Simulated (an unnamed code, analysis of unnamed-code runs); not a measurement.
# Charge state 0 of V_O (site 2) in Li3VO4 (Pmn2_1), part 2 of 2

Aim: the structure, spin and electronic states of V_O (site 2) in Li3VO4 (Pmn2_1) with charge 0. The model is a cell of 128 host atoms with 1 O taken out.

unnamed code; plane-wave PAW DFT, LDA; relaxation and single points of a defect supercell.

So far: The structure; Geometry, LDA.

**3. Single point**

Level of this step: plane-wave PAW DFT, LDA; single point of a neutral defect supercell on the structure relaxed with LDA (unnamed code).

This run also reports how far each state near the gap is spread.

q0.point/input.yaml reads:

```yaml
crystal:
  checkpoint: "../q0.relax_smeared.run"
  host: checkpoint
basis:
  ecutwfc: 420
  xc_grid: 2
hamiltonian:
  xc: lda
kpoints:
  mp_grid: { grid: [1, 1, 1] }
scf:
  occupations: { method: fermi_dirac, width: 0.01 }
  max_iter: 100
output:
  forces: true
  eigenvalues: true
  charged_corrections:
    epsilon: [3.25, 3.13, 3.33]
    static_epsilon: [6.65, 6.29, 7.7]
    defect_position: [0.25, 0.567644, 0.305013]
  eigenstates: { localisation: true }
  populations: true
  band_densities: [{ bands: [v1, v1] }, { bands: [c1, c1] }]
  write_density: true
  write_potential: true
  volumetric_format: npy
checkpoint:
  write: "../q0.point.run"
  compress: false
  write_wavefunctions: false
  write_every: 100000
```

Started as:

```bash
dft run input.yaml --threads 4 --pin off --max-ram 7536MiB --backend cpu --events-out ev --progress --plain --runs-dir out
```

Numbers of over 12 decimals in the logs are rounded to 6 here.

Log:

```text
[...]
Warning: at least one further symmetry operation maps every atom of the structure, as the run holds it, onto an atom to within 2.24e-5 (fractional), and is not used: no operation is sought that the atoms, as the run holds them, miss by more than 2.00e-5, [...]
crystal.checkpoint: the structure is that of <dir>, a `relax` run, at its step 8: its result, under lda at a charge of 0 e; 127 atoms read, 0 with a starting moment; no density is read with it (checkpoint.read); crystal.structure_sha256 for this input is
[...]
Crystal: 127 atoms, lattice volume = 1270.007 Å³
Basis set: ecut = 420 eV, 24799 PW (Γ), exchange–correlation on 180×144×144 points (8 copies of the dense FFT grid, shifted against one another)
Bands: 492, of which v1, the nominal top of the filled ones, is band 365 counted from 1 (364 counted from 0)
Symmetry: 1 space group operations
[...]
k-points: 1
[...]
SCF iter   1: F=—  HF=-90574.669239 eV  |F-HF|=—  |Δ(HF+E_count)|=         —  Δρ=1.77e-2  dr2=4.72e0  ethr=1.77e-3  ⟨swp⟩=5.0  Hψ=1630  notcnv=0  defer=69
[...]
SCF iter  15: F=-90573.333286 eV  HF=-90573.333286 eV  |F-HF|=2.18e-8  |Δ(HF+E_count)|=   1.10e-8  Δρ=1.42e-6  dr2=3.09e-8  ethr=1.37e-11  ⟨swp⟩=13.0  Hψ=3190  notcnv=0
SCF 1 converged in 15 iterations: F = -90573.333286 eV  dr2 = 3.09e-8
[...]
SCF converged after 15 iterations
Free energy (F): -90573.333286 eV
[...]
Internal energy: -90573.333286 eV  (E = F + TS)
E sigma→0 (E₀):  -90573.333286 eV
Fermi energy:    6.778901 eV
[...]
--- Forces (eV/Å), atoms counted from 1 ---
  atom   1  Li    -0.00036146    -0.00065323    -0.00090531
  atom   2  Li    -0.00015933     0.00062560    -0.00007101
  [... 5 atoms left out ...]
  atom   8  V     -0.00032051    -0.00046398     0.00232065
  [... 3 atoms left out ...]
  atom  12  O     -0.00044214    -0.00012206     0.00067163
  atom  13  O      0.00020023     0.00029554     0.00057131
  [... 2 atoms left out ...]
  atom  16  O      0.00011018     0.00034594    -0.00079257
  [... 17 atoms left out ...]
  atom  34  Li    -0.00042047     0.00127458    -0.00023025
  atom  35  Li     0.00067887     0.00109628    -0.00015671
  [... 1 atom left out ...]
  atom  37  Li    -0.00005330     0.00033556     0.00005830
  [... 14 atoms left out ...]
  atom  52  Li     0.00027195     0.00041264    -0.00460156
  [... 3 atoms left out ...]
  atom  56  O      0.00040488    -0.00024177    -0.00006359
  [... 1 atom left out ...]
  atom  58  O     -0.00094817    -0.00014807    -0.00010047
  [... 69 atoms left out ...]
  max |Σ_I F_I| component: 7.43e-5 eV/Å
--- Band table (eV) ---
[...]
--- Löwdin populations: 127 sites ---
  site symbol       q [e]
     0     Li      2.2680
     1     Li      2.2672
  [... 5 atoms left out ...]
     7      V     12.1354
  [... 3 atoms left out ...]
    11      O      6.8249
    12      O      6.8249
  [... 2 atoms left out ...]
    15      O      6.8128
  [... 17 atoms left out ...]
    33     Li      2.3168
    34     Li      2.3168
  [... 1 atom left out ...]
    36     Li      2.2775
  [... 14 atoms left out ...]
    51     Li      2.3034
  [... 3 atoms left out ...]
    55      O      6.8223
  [... 1 atom left out ...]
    57      O      6.8223
  [... 69 atoms left out ...]
  spilling = 0.006360 (of n_electrons = 730.000000)
--- Band densities, each state counted as filled ---
  window                                       electrons  max residual (eV)  cut levels
  bands: [v1, v1]                               2.000000            7.1e-10           0
  bands: [c1, c1]                               2.000000             2.6e-5           0
```

Wall time 19 s (4 threads of Intel Xeon 6975P-C (Granite Rapids), shared host); peak memory 2 GiB.

States next to the filling edge at the first k-point, on the run's own zero (eigenstates.tsv). The participation number counts the atoms that a state is spread over, of 127; bands count from 0.

| spin | band | energy (eV) | occupation | participation | largest share on | share |
| --- | --- | --- | --- | --- | --- | --- |
| both | 359 | 3.156 | 2.00 | 46.6 | O79 | 0.05 |
| both | 360 | 3.166 | 2.00 | 61.8 | O77 | 0.03 |
| both | 361 | 3.173 | 2.00 | 52.2 | O26 | 0.03 |
| both | 362 | 3.179 | 2.00 | 59.6 | O16 | 0.03 |
| both | 363 | 3.213 | 2.00 | 53.0 | O61 | 0.03 |
| both | 364 | 6.229 | 2.00 | 3.0 | V8 | 0.57 |
| both | 365 | 7.332 | 0.00 | 16.8 | V40 | 0.13 |
| both | 366 | 7.341 | 0.00 | 19.5 | V54 | 0.13 |
| both | 367 | 7.365 | 0.00 | 12.6 | V24 | 0.19 |
| both | 368 | 7.373 | 0.00 | 21.6 | V118 | 0.11 |
| both | 369 | 7.380 | 0.00 | 18.7 | V118 | 0.13 |

Under LDA at the zone centre alone, the highest filled state is spread over 3 of 127 atoms, and the lowest empty one, 1.10 eV above it, is spread over 17 of 127 atoms.

Valence electrons by atom (Löwdin), nearest atoms first, with the excess over far atoms of the same element, which can also hold differences between inequivalent host sites (the log counts sites from 0):

| atom | distance from the centre (Å) | electrons | excess |
| --- | --- | --- | --- |
| V8 | 1.90 | 12.135 | 0.433 |
| Li35 | 1.99 | 2.317 | 0.051 |
| Li34 | 2.00 | 2.317 | 0.051 |
| Li52 | 2.10 | 2.303 | 0.038 |
| O16 | 2.75 | 6.813 | 0.009 |
| O13 | 2.81 | 6.825 | 0.021 |
| O12 | 2.82 | 6.825 | 0.021 |
| Li37 | 2.90 | 2.278 | 0.012 |

Smooth density of the highest filled band in the ac plane at fractional y = 0.568, through the centre, with atoms of Li and V and O within 0.45 Å of it.

Ten steps, logarithmic in the rise over the least value, from '0' (0.000 Å⁻³) to '9' (0.084 Å⁻³), each cell a mean:
```
41000000110000001452000000000000025
00000000110000000000000000000000000
00000000110000000000000000000000000
00000000220000000110000000000000001
21000000220000001200000000000000000
11000001331000001100000000000000000
00000000000000000000000000000000000
00000000000000000000000000000000000
00000000000000000000000000000000000
12100001221000012100000000000000000
44200001331000024443000000000000034
54100012332100014553000000000000035
43001345555431003442100000000000124
12013566776653102122100000000000122
33124678888764213311100000000000110
75135788998875315731100000100000112
65136789999876315621100000000000112
21136789999876311200000000000000000
00135789999875310000000000000000000
00024577887754210000000000000000000
00002456776542000000000000000000000
11100134554310011100000000000000000
44310012332100134421000000000000012
65310000110000135653000000000000035
```
Columns run along a (12.4 Å), rows up along c (9.6 Å). Atoms in or near the plane, at fractional coordinates: Li at (0.25, 0.00), V at (0.00, 0.00), O at (0.00, 0.32), Li at (0.25, 0.52), V at (0.00, 0.50), O at (0.00, 0.82), O at (0.25, 0.80), Li at (0.75, 0.01), V at (0.50, 0.00), O at (0.50, 0.32), O at (0.75, 0.31), Li at (0.75, 0.51), V at (0.50, 0.50), O at (0.50, 0.82) and more.

Smooth density of the lowest empty band in the ac plane at fractional y = 0.568, through the centre, with atoms of Li and V and O within 0.45 Å of it.

Ten steps, logarithmic in the rise over the least value, from '0' (0.00 Å⁻³) to '9' (0.17 Å⁻³), each cell a mean:
```
96210000000000126984200000000000248
62000000000000002640000000000000004
10000000000000000100000000000000000
31000000000000001320000000000000002
42000000000000002430000001010000003
10000000000000000100000000000000000
00000000000000000000000000000000000
00000000000000000000000000000000000
00000000000000000000000000000000000
22100000000000012211000000000000011
76410000000000146764200000000000246
98520000000000258986300000000000368
96210000000000126984200000000000248
63000000000000002650000000000000005
10000000000000000100000000000000000
42000000000000002430000000000000003
42000000000000002430000000000000003
10000000000000000110000000000000001
00000000000000000000000000000000000
00000000000000000000000000000000000
00000000000000000000000000000000000
11100000000000011111000000000000011
76310000000000136764200000000000246
97510000000000157986300000000000368
```
Columns run along a (12.4 Å), rows up along c (9.6 Å). Atoms in or near the plane, at fractional coordinates: Li at (0.25, 0.00), V at (0.00, 0.00), O at (0.00, 0.32), Li at (0.25, 0.52), V at (0.00, 0.50), O at (0.00, 0.82), O at (0.25, 0.80), Li at (0.75, 0.01), V at (0.50, 0.00), O at (0.50, 0.32), O at (0.75, 0.31), Li at (0.75, 0.51), V at (0.50, 0.50), O at (0.50, 0.82) and more.

Valence density in the ac plane at fractional y = 0.568, through the centre, with atoms of Li and V and O within 0.45 Å of it. It is the smooth field of the valence electrons, not physical close to the nuclei.

Values in units of 1e0 e/Å³, 13 rows by 16 columns, each cell a mean:
```
4.0 0.2 0.1 0.5 0.8 0.1 0.1 2.7 4.2 0.3 0.1 0.5 0.8 0.1 0.2 2.8
2.2 0.2 0.1 0.9 1.2 0.1 0.1 1.5 2.2 0.2 0.1 1.0 1.3 0.2 0.1 1.6
3.2 0.3 0.2 3.0 4.3 0.3 0.1 2.2 3.2 0.3 0.2 3.0 4.2 0.3 0.1 2.2
0.3 0.1 0.1 0.6 0.8 0.1 0.1 0.3 0.3 0.1 0.1 0.6 0.8 0.1 0.1 0.3
0.1 0.1 0.1 0.1 0.1 0.1 0.1 0.1 0.1 0.1 0.1 0.1 0.1 0.1 0.1 0.1
2.4 0.4 0.2 0.8 1.3 0.2 0.3 1.6 2.4 0.4 0.2 0.4 0.6 0.2 0.3 1.6
7.3 0.4 0.1 1.0 1.8 0.1 0.3 4.8 7.4 0.4 0.1 1.3 2.2 0.1 0.3 5.0
1.5 0.2 0.0 0.0 0.0 0.0 0.1 1.0 1.6 0.2 0.1 0.3 0.4 0.1 0.1 1.1
3.6 0.3 0.0 0.1 0.1 0.0 0.1 2.4 3.9 0.3 0.1 2.4 3.4 0.3 0.2 2.7
1.2 0.1 0.0 0.1 0.1 0.1 0.1 0.9 1.3 0.2 0.1 1.8 2.5 0.2 0.1 1.0
0.1 0.1 0.1 0.1 0.1 0.1 0.1 0.1 0.1 0.1 0.1 0.2 0.2 0.1 0.1 0.1
0.4 0.2 0.1 0.1 0.1 0.1 0.2 0.3 0.4 0.2 0.1 0.1 0.1 0.1 0.2 0.3
6.0 0.5 0.2 1.1 2.0 0.2 0.3 4.0 6.2 0.5 0.2 1.2 2.1 0.2 0.4 4.2
```
Columns run along a (12.4 Å), rows up along c (9.6 Å). Atoms in or near the plane, at fractional coordinates: Li at (0.25, 0.00), V at (0.00, 0.00), O at (0.00, 0.32), Li at (0.25, 0.52), V at (0.00, 0.50), O at (0.00, 0.82), O at (0.25, 0.80), Li at (0.75, 0.01), V at (0.50, 0.00), O at (0.50, 0.32), O at (0.75, 0.31), Li at (0.75, 0.51), V at (0.50, 0.50), O at (0.50, 0.82) and more.

From the caveats of place-levels on the LDA run of this state at the zone centre alone, each cut to its opening words:

- charge 0: its only k-point is the zone centre, where a defect's energies can be off by tenths of an eV or more

**4. Results**

- charge: 0
- total moment: none, the run has no spin polarisation
- energy gained in the first finished relaxation of this state as set up: 6.81 eV, from the randomly displaced start
- largest displacement from the ideal sites: 0.19 Å
- atoms nearest to the centre: V 1.90, Li 1.99, Li 2.00, Li 2.10, O 2.75, O 2.81, O 2.82 Å
- highest filled state at the first k-point: spread over 3 of 127 atoms
- lowest empty state at the first k-point: 1.10 eV above it, spread over 17 of 127 atoms

**Reading.** At charge 0 the cell relaxes by 6.81 eV from its start (a figure that depends in part on that start) in its first finished relaxation; after the last one (LDA) atoms stand up to 0.19 Å from the ideal sites; at the first k-point the highest filled state is spread over 3 of 127 atoms and the lowest empty one lies 1.10 eV above it. place-levels (LDA) holds charge 0 at 0 μB, and puts (+1/0) at 2.66 eV above the valence top, with a gap of 4.10 eV. The energy fell by 6.815 eV from the randomly displaced start; against the sites as typed, V8 ends farthest off, by 0.19 Å, once the mean shift is taken out. What this leaves open: sampling at the zone centre alone can move energies of charged and open-shell states by tenths of an eV or more in cells of this size; LDA makes the gap too small and tends to spread out bound carriers.

[Logs are printed without paths, hosts, clocks, repeated set-up lines and the standing remarks that a program may print on its own settings, such as how far it seeks lower states.]

[Hosts, paths, dates, database ids (printed as entryN), source tags and the programs' standing remarks are cut or masked in the printed files.]

[A defect's name tells the site on which it was built; relaxed atoms can leave that site.]

[For some hosts the program warned that the k-mesh of the response run may be too coarse for force constants and the static dielectric constant; such warnings are not shown here.]
